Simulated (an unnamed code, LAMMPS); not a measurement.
## Neighbourhoods of single atoms in liquid ZrO2 at 3073 K (126 atoms)

Density of this cell: 4.64 g/cm³. The cell holds 126 atoms: 84 O and 42 Zr. Cell: a = 12.282 Å, b = 12.282 Å, c = 12.282 Å, α = 90.0°, β = 90.0°, γ = 90.0°. 126 atoms (84 O, 42 Zr) placed at random at 4.46 g/cm³, melted at 4500 K for 20 ps at fixed volume with the Morse and Coulomb pair potential with partial charges (Pedone, Malavasi, Menziani, Cormack and Segre, J. Phys. Chem. B 110, 11780 (2006)). Snapshot at the end of a hold of 20 ps at 3073 K and zero pressure.

Computed with the unnamed code: Kohn-Sham DFT, PBE, PAW (set soft_2), plane waves; cutoff 420 eV, Γ point, gaussian smearing of 0.025 eV. Geometry: the geometry as built.

The whole cell was solved; only parts of it are printed.

The surroundings of O79, which has 4 bonded neighbours where the commonest count for O is 3, nearest first, numbered as they follow in the input and with coordinates relative to it.

```csv
atom,x,y,z,distance (Å),bonds,intrinsic-atomic-orbital charge (e),Fx,Fy,Fz (eV/Å)
O79,0.00,0.00,0.00,0.00,4,-0.70,-0.15,-0.65,-0.88
Zr120,-0.10,-0.34,-2.01,2.04,6,1.44,0.92,-0.88,0.14
Zr117,-1.97,-0.13,0.79,2.13,6,1.50,1.18,2.49,0.76
Zr107,1.29,-1.19,1.29,2.18,6,1.41,1.52,1.76,-4.37
O55,-0.65,-1.03,2.13,2.45,3,-0.69,1.01,-0.59,-0.28
O38,-1.49,2.04,0.55,2.58,3,-0.76,0.55,0.70,0.66
O18,2.07,1.18,1.41,2.76,3,-0.77,-0.82,0.32,-1.15
O39,2.05,-0.50,-1.85,2.81,3,-0.76,-0.22,0.06,-1.59
Zr97,0.86,2.63,0.55,2.82,7,1.40,1.65,-2.63,0.56
O35,-2.79,-0.73,-0.99,3.05,2,-0.69,0.40,0.50,0.06
O84,-0.79,1.87,-2.31,3.07,3,-0.77,0.19,-0.81,-0.46
O9,-0.49,-2.53,-1.82,3.16,2,-0.76,1.39,1.54,-1.88
O74,1.74,2.33,-1.35,3.21,3,-0.72,-1.95,0.69,0.06
O11,3.12,-1.50,0.37,3.48,3,-0.73,-0.16,0.78,-1.65
O50,1.45,-3.33,0.96,3.76,4,-0.77,0.04,-0.75,0.84
O76,2.14,-1.24,3.00,3.89,3,-0.66,-0.52,-0.93,1.68
O47,-2.17,1.55,2.89,3.93,3,-0.72,-1.33,0.95,0.57
O3,0.36,-0.41,-4.00,4.03,3,-0.70,-0.85,0.92,-1.85
O10,-3.45,-0.79,2.12,4.12,4,-0.71,0.65,0.24,-0.63
Zr98,0.10,-1.55,4.03,4.32,7,1.40,-0.98,-1.93,1.67
O60,-2.16,-0.71,-3.71,4.35,3,-0.64,2.60,0.80,-1.87
O32,0.14,3.70,2.30,4.36,3,-0.67,-0.33,-0.28,-0.86
```

The column of bonds counts only the pairs O-Zr within 2.88 Å; other neighbours, such as metal atoms beside each other in a compound, aren't counted, and periodic images can show an atom twice.

Local excerpt of 46 atoms (numbers count through the whole input) about Zr125, which bears the longest force; x, y, z are measured from there.

| atom | x | y | z | distance (Å) | bonds | intrinsic-atomic-orbital charge (e) | Fx | Fy | Fz (eV/Å) |
| --- | --- | --- | --- | --- | --- | --- | --- | --- | --- |
| Zr125 | 0.00 | 0.00 | 0.00 | 0.00 | 6 | 1.36 | 0.34 | -2.06 | -6.33 |
| O19 | -0.55 | 0.58 | 1.70 | 1.88 | 4 | -0.72 | -1.86 | 1.65 | 5.44 |
| O16 | 1.90 | -0.17 | 0.56 | 1.99 | 3 | -0.78 | 1.99 | 0.05 | 0.80 |
| O57 | 0.12 | -2.02 | -0.30 | 2.04 | 3 | -0.72 | 0.33 | -2.16 | 1.48 |
| O37 | -1.73 | 0.61 | -0.94 | 2.07 | 3 | -0.78 | -3.49 | 1.73 | -0.43 |
| O53 | -0.02 | -0.25 | -2.20 | 2.22 | 3 | -0.79 | -0.16 | -2.16 | -1.64 |
| O10 | 0.10 | 2.17 | -0.71 | 2.28 | 4 | -0.71 | 0.65 | 0.24 | -0.63 |
| Zr99 | 0.26 | 3.02 | 1.13 | 3.24 | 6 | 1.39 | 2.82 | 2.39 | -1.46 |
| O12 | 1.34 | -1.99 | 2.38 | 3.38 | 3 | -0.63 | -0.70 | -1.36 | -0.61 |
| Zr123 | 0.04 | -2.57 | -2.43 | 3.54 | 6 | 1.49 | 0.44 | 1.44 | -1.26 |
| O55 | 2.90 | 1.93 | -0.70 | 3.56 | 3 | -0.69 | 1.01 | -0.59 | -0.28 |
| Zr102 | 0.15 | -3.45 | 1.38 | 3.72 | 6 | 1.39 | -4.27 | -2.16 | -1.35 |
| Zr126 | -2.10 | -0.03 | -3.07 | 3.72 | 6 | 1.48 | 0.62 | -0.90 | 2.62 |
| Zr89 | 2.80 | -2.28 | 1.00 | 3.75 | 7 | 1.45 | 3.14 | 2.94 | -3.18 |
| Zr110 | 0.80 | -0.60 | 3.63 | 3.76 | 6 | 1.42 | 2.56 | -0.74 | 1.02 |
| Zr117 | 1.58 | 2.82 | -2.04 | 3.82 | 6 | 1.50 | 1.18 | 2.49 | 0.76 |
| O8 | 2.21 | 0.66 | 3.22 | 3.96 | 3 | -0.64 | 0.20 | 1.32 | 0.86 |
| Zr91 | -2.26 | 3.05 | -1.18 | 3.98 | 6 | 1.49 | -0.18 | -1.48 | -1.33 |
| O22 | 2.58 | -2.62 | -1.53 | 3.98 | 3 | -0.79 | 1.52 | 0.01 | -0.87 |
| Zr96 | -1.76 | 1.44 | 3.35 | 4.05 | 6 | 1.56 | -0.66 | 2.56 | -0.96 |
| O51 | 2.42 | 2.85 | 1.57 | 4.05 | 3 | -0.66 | -1.33 | -0.20 | 2.92 |
| O15 | -1.71 | -3.00 | 2.19 | 4.09 | 3 | -0.74 | 1.58 | -1.21 | -0.03 |
| Zr98 | 3.65 | 1.41 | 1.20 | 4.09 | 7 | 1.40 | -0.98 | -1.93 | 1.67 |
| O66 | -1.55 | 3.78 | 0.55 | 4.12 | 3 | -0.68 | -0.51 | 0.53 | 0.63 |
| O36 | -2.25 | -3.41 | -0.60 | 4.13 | 3 | -0.78 | -1.09 | -1.45 | -1.62 |
| O26 | -0.13 | 2.88 | 3.00 | 4.16 | 3 | -0.69 | -0.58 | -1.62 | 1.26 |
| O35 | 0.76 | 2.22 | -3.82 | 4.48 | 2 | -0.69 | 0.40 | 0.50 | 0.06 |
| O33 | -2.00 | -2.17 | -3.39 | 4.50 | 3 | -0.83 | 0.05 | 0.32 | 1.47 |
| O27 | -3.42 | 2.05 | 2.09 | 4.50 | 3 | -0.65 | 3.94 | -0.08 | -1.03 |
| O20 | -2.67 | 2.05 | -3.09 | 4.57 | 3 | -0.78 | 0.12 | 1.67 | 0.00 |
| O28 | -0.71 | 0.23 | 4.52 | 4.59 | 4 | -0.67 | -0.18 | -0.82 | 1.32 |
| O80 | 4.46 | -1.01 | 1.10 | 4.70 | 3 | -0.72 | -0.36 | 1.70 | -0.33 |
| O47 | 1.38 | 4.50 | 0.06 | 4.71 | 3 | -0.72 | -1.33 | 0.95 | 0.57 |
| O61 | -4.44 | -0.93 | -1.58 | 4.80 | 3 | -0.80 | -1.04 | 0.50 | -0.57 |
| O72 | 2.04 | -4.32 | 1.05 | 4.89 | 4 | -0.78 | 0.26 | 0.53 | 0.05 |
| O54 | 0.81 | -2.30 | -4.37 | 5.00 | 2 | -0.72 | 0.32 | -1.52 | -0.23 |
| O78 | -1.23 | -0.06 | -5.02 | 5.16 | 3 | -0.76 | -0.16 | 0.04 | -1.33 |
| O52 | 0.30 | -4.62 | -2.30 | 5.17 | 3 | -0.80 | -1.11 | 0.16 | 1.13 |
| O29 | -0.39 | -5.27 | 0.19 | 5.29 | 3 | -0.73 | 0.90 | -0.07 | -0.19 |
| Zr113 | 2.35 | 2.61 | 3.97 | 5.30 | 7 | 1.51 | 1.44 | 0.67 | -0.78 |
| O50 | 5.00 | -0.38 | -1.87 | 5.35 | 4 | -0.77 | 0.04 | -0.75 | 0.84 |
| O21 | -3.14 | -0.50 | 4.33 | 5.37 | 3 | -0.72 | 0.65 | -0.15 | 1.56 |
| Zr107 | 4.84 | 1.77 | -1.54 | 5.38 | 6 | 1.41 | 1.52 | 1.76 | -4.37 |
| O79 | 3.55 | 2.95 | -2.83 | 5.42 | 4 | -0.70 | -0.15 | -0.65 | -0.88 |
| O49 | -4.74 | -2.75 | -0.07 | 5.48 | 3 | -0.65 | -0.41 | -1.83 | 2.63 |
| O65 | -0.43 | -2.67 | 4.84 | 5.54 | 4 | -0.74 | 1.09 | 2.15 | 1.04 |

The column of bonds counts only the pairs O-Zr within 2.88 Å; other neighbours, such as metal atoms beside each other in a compound, aren't counted, and periodic images can show an atom twice.

Local excerpt of 26 atoms (numbers count through the whole input) about Zr96, whose charge lies farthest from its element's mean; x, y, z are measured from there.

```
 atom      x      y      z  distance (Å)  bonds  intrinsic-atomic-orbital charge (e)     Fx     Fy  Fz (eV/Å)
 Zr96   0.00   0.00   0.00          0.00      6                                 1.56  -0.66   2.56      -0.96
  O28   1.04  -1.21   1.17          1.98      4                                -0.67  -0.18  -0.82       1.32
  O27  -1.66   0.61  -1.26          2.17      3                                -0.65   3.94  -0.08      -1.03
  O26   1.62   1.44  -0.35          2.20      3                                -0.69  -0.58  -1.62       1.26
  O19   1.20  -0.86  -1.65          2.22      4                                -0.72  -1.86   1.65       5.44
  O82   0.64   1.20   1.99          2.41      3                                -0.74  -2.60   0.67       0.35
  O21  -1.38  -1.94   0.98          2.58      3                                -0.72   0.65  -0.15       1.56
  O83  -0.84   2.90  -0.19          3.03      2                                -0.66   1.48  -0.60       3.53
  O30  -3.09   0.25   0.66          3.17      3                                -0.72  -0.73  -0.55      -0.54
Zr110   2.56  -2.04   0.28          3.28      6                                 1.42   2.56  -0.74       1.02
 Zr99   2.02   1.58  -2.23          3.40      6                                 1.39   2.82   2.39      -1.46
  O66   0.20   2.34  -2.80          3.66      3                                -0.68  -0.51   0.53       0.63
 Zr88  -0.23   3.13   2.14          3.79      5                                 1.53  -0.77   3.08      -1.00
Zr103   1.73   0.14   3.38          3.80      5                                 1.47  -2.25  -0.81       2.32
Zr111  -0.22  -3.00   2.33          3.81      5                                 1.54  -0.62   1.91      -0.15
Zr124  -3.46   0.36  -1.62          3.84      6                                 1.39  -2.64   2.08       3.13
  O60   3.15   0.80   2.39          4.04      3                                -0.64   2.60   0.80      -1.87
   O8   3.96  -0.77  -0.13          4.04      3                                -0.64   0.20   1.32       0.86
Zr121  -1.56   3.23  -1.86          4.04      6                                 1.43  -1.11   1.21       0.47
Zr125   1.76  -1.44  -3.35          4.05      6                                 1.36   0.34  -2.06      -6.33
  O69  -3.58  -1.55  -1.31          4.11      3                                -0.70  -0.33  -1.70      -0.64
Zr114  -3.56  -1.98   0.90          4.17      7                                 1.53  -0.10   0.13      -0.79
  O78   0.53  -1.50   3.92          4.23      3                                -0.76  -0.16   0.04      -1.33
Zr113   4.10   1.18   0.62          4.31      7                                 1.51   1.44   0.67      -0.78
  O37   0.02  -0.82  -4.30          4.37      3                                -0.78  -3.49   1.73      -0.43
  O75  -2.86   1.75   2.82          4.38      3                                -0.69   1.86   0.83       0.70
```

The column of bonds counts only the pairs O-Zr within 2.88 Å; other neighbours, such as metal atoms beside each other in a compound, aren't counted, and periodic images can show an atom twice.

A closer look about Zr118, picked at random: 24 atoms, nearest first, numbered in the order of the input, with positions taken from that point.

```
 atom      x      y      z  distance (Å)  bonds  intrinsic-atomic-orbital charge (e)     Fx     Fy  Fz (eV/Å)
Zr118   0.00   0.00   0.00          0.00      6                                 1.49   0.69   0.23       1.03
   O9  -0.81   1.26   1.42          2.07      2                                -0.76   1.39   1.54      -1.88
  O25   1.08  -0.72  -1.74          2.17      3                                -0.74  -0.35  -0.56      -0.08
  O23  -2.06  -0.31  -0.65          2.18      3                                -0.74   0.53   1.15      -1.70
  O71  -0.32  -2.24   0.01          2.26      4                                -0.73   0.50   0.24       1.40
  O46   1.26  -0.76   1.72          2.26      3                                -0.69  -3.28   0.44      -1.44
  O77   1.78   1.49  -0.94          2.50      3                                -0.69  -0.46  -1.39       1.65
Zr119  -2.39  -2.27  -0.06          3.29      6                                 1.41  -0.67  -0.51       0.99
 Zr92   0.56  -2.71  -1.95          3.39      6                                 1.35  -1.22  -0.04      -0.64
  O81   3.16  -1.23  -0.29          3.41      2                                -0.66   1.00  -0.63      -0.87
   O3   0.05   3.38  -0.75          3.47      3                                -0.70  -0.85   0.92      -1.85
Zr114   3.10   0.30  -1.96          3.67      7                                 1.53  -0.10   0.13      -0.79
Zr120  -0.42   3.46   1.23          3.69      6                                 1.44   0.92  -0.88       0.14
   O8  -1.66   1.50  -2.99          3.73      3                                -0.64   0.20   1.32       0.86
 Zr94   2.62   0.32   2.68          3.77      6                                 1.40   3.15   0.70       2.83
  O54  -3.06  -1.46   1.71          3.80      2                                -0.72   0.32  -1.52      -0.23
  O17  -1.57  -2.91  -1.98          3.85      3                                -0.74  -0.31  -0.70      -1.62
Zr112   0.49  -1.89   3.38          3.90      6                                 1.55  -0.85  -0.29       2.12
  O39   1.73   3.30   1.39          3.98      3                                -0.76  -0.22   0.06      -1.59
  O60  -2.47   3.08  -0.47          3.98      3                                -0.64   2.60   0.80      -1.87
Zr110  -3.07   0.24  -2.58          4.01      6                                 1.42   2.56  -0.74       1.02
Zr100   2.18   3.51  -1.09          4.27      7                                 1.41  -1.39  -1.79      -1.45
  O50   1.13   0.46   4.20          4.38      4                                -0.77   0.04  -0.75       0.84
Zr113  -1.52   3.45  -2.24          4.39      7                                 1.51   1.44   0.67      -0.78
```

The column of bonds counts only the pairs O-Zr within 2.88 Å; other neighbours, such as metal atoms beside each other in a compound, aren't counted, and periodic images can show an atom twice.

Neighbours are counted within 2.88 Å (O-Zr).

Length of the force by element and coordination:

```
element  coordination  atoms  mean length of the force (eV/Å)  spread  least  most
      O           all     84                             1.90   0.951  0.275  5.98
      O             2      7                             2.18    1.19  0.642  3.87
      O             3     66                             1.88   0.795  0.275  4.07
      O             4     11                             1.84    1.47  0.493  5.98
     Zr           all     42                             3.02    1.34  0.804  6.66
     Zr             5      5                             3.02   0.953   1.94  4.50
     Zr             6     28                             3.01    1.43   1.23  6.66
     Zr             7      9                             3.04    1.21  0.804  5.35
```

Intrinsic-atomic-orbital charges by element and coordination:

| element | coordination | atoms | mean charge (e) | spread | least | most |
| --- | --- | --- | --- | --- | --- | --- |
| O | all | 84 | -0.723 | 0.0475 | -0.833 | -0.631 |
| O | 2 | 7 | -0.700 | 0.0473 | -0.772 | -0.644 |
| O | 3 | 66 | -0.723 | 0.0475 | -0.833 | -0.631 |
| O | 4 | 11 | -0.737 | 0.0423 | -0.824 | -0.672 |
| Zr | all | 42 | 1.45 | 0.0549 | 1.35 | 1.56 |
| Zr | 5 | 5 | 1.47 | 0.0668 | 1.36 | 1.54 |
| Zr | 6 | 28 | 1.44 | 0.0542 | 1.35 | 1.56 |
| Zr | 7 | 9 | 1.46 | 0.0435 | 1.40 | 1.53 |

The force components of 1.5 eV/Å r.m.s. hold both thermal displacement and the mismatch between the potential that made the cell and DFT. The network of bonds at the start is that of the classical potential that made the cell, and needn't be the one that DFT or experiment would give. Only the Γ point is sampled, in a cell whose shortest periodic width is 12 Å.

Run time: 39 s on 8 threads of Arm Neoverse V1, shared host (unnamed code, SCF and DOS, PBE, ZrO2, 126 atoms, k-mesh 1×1×1, cutoff 420 eV).

[Logs are printed without paths, hosts, clocks, repeated set-up lines and the standing remarks that a program may print on its own settings, such as how far it seeks lower states.]

[Hosts, paths, dates, database ids (printed as entryN), source tags and the programs' standing remarks are cut or masked in the printed files.]
